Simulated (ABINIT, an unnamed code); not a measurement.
NaAsF6 (Fm-3m), treated twice.

```xyz
8
Lattice="0.0000 3.9830 3.9830 3.9830 0.0000 3.9830 3.9830 3.9830 0.0000" Properties=species:S:1:pos:R:3 pbc="T T T"
Na    3.9830    3.9830    3.9830
As    0.0000    0.0000    0.0000
F     3.9830    3.9830    6.2265
F     3.9830    1.7396    3.9830
F     1.7396    3.9830    3.9830
F     3.9830    3.9830    1.7396
F     3.9830    6.2265    3.9830
F     6.2265    3.9830    3.9830
```

The cell and positions are those that the Materials Project relaxed with its own functionals (PBE, PBE+U or r2SCAN), kept fixed.

The first (ABINIT, G0W0 on LDA, norm-conserving files, 2×2×2 mesh, 116 bands, screening to 114.3 eV, Godby-Needs plasmon pole) moved the gap on the mesh from 5.29 eV to 10.54 eV.

What gap does the second give (unnamed code, G0W0 on LDA, norm-conserving files, 2×2×2 mesh, 116 bands, screening to 114.29 eV, Godby-Needs plasmon pole)?

10.75 eV, that is +0.21 eV from the first. The unnamed code solves the quasiparticle equation, where the first program linearises it; linearised, the unnamed code gives 10.793 eV. The starting gaps are 5.286 eV and 5.285 eV, so the corrections differ by +0.208 eV. No run here separates the causes.

In the G0W0 run levels were corrected at 1 k point alone, so a gap called «on the mesh» is the least over those, and an edge elsewhere would be missed.

The 2×2×2 mesh is coarse for this cell (its supercell is 11 Å along the shortest edge). The RPA ε∞ on it, from the LDA start, is 1.74; such meshes misread the long-range screening, most where the gap is narrow.

Measured cost of this study's runs, whether or not they are used above (LDA, NaAsF6, 8 atoms), on shared hosts:

| program | run | k-mesh | cutoff | bands | empty bands | screening cutoff | frequencies | hardware | wall time |
| --- | --- | --- | --- | --- | --- | --- | --- | --- | --- |
| unnamed code | G0W0 | 2×2×2 | 1034 eV | – | 83 | 114.3 eV | plasmon pole | 4 threads of Arm Neoverse V2 | 4.5 s |

Each time is that of one step. Some steps read the files of earlier runs, which need not all be listed here.

[Paths, hosts, dates, memory and timing lines, banners, echoed tables and standing remarks are left out of the program output.]

[Logs are printed without paths, hosts, clocks, repeated set-up lines and the standing remarks that a program may print on its own settings, such as how far it seeks lower states.]

[Runs of the session that timed out or met a known fault of the program may be left out.]

[Hosts, paths, dates, database ids (printed as entryN), source tags and the programs' standing remarks are cut or masked in the printed files.]

[G0W0 gaps are taken among the corrected bands and points alone; a level outside them can change the order at an edge.]

[Where the unnamed code stands beside ABINIT at settings called matched, ABINIT's density can come from a denser mesh and the files from another edition; pairs whose starting gaps differed by over 0.03 eV were left out, so agreement reads better than it is.]
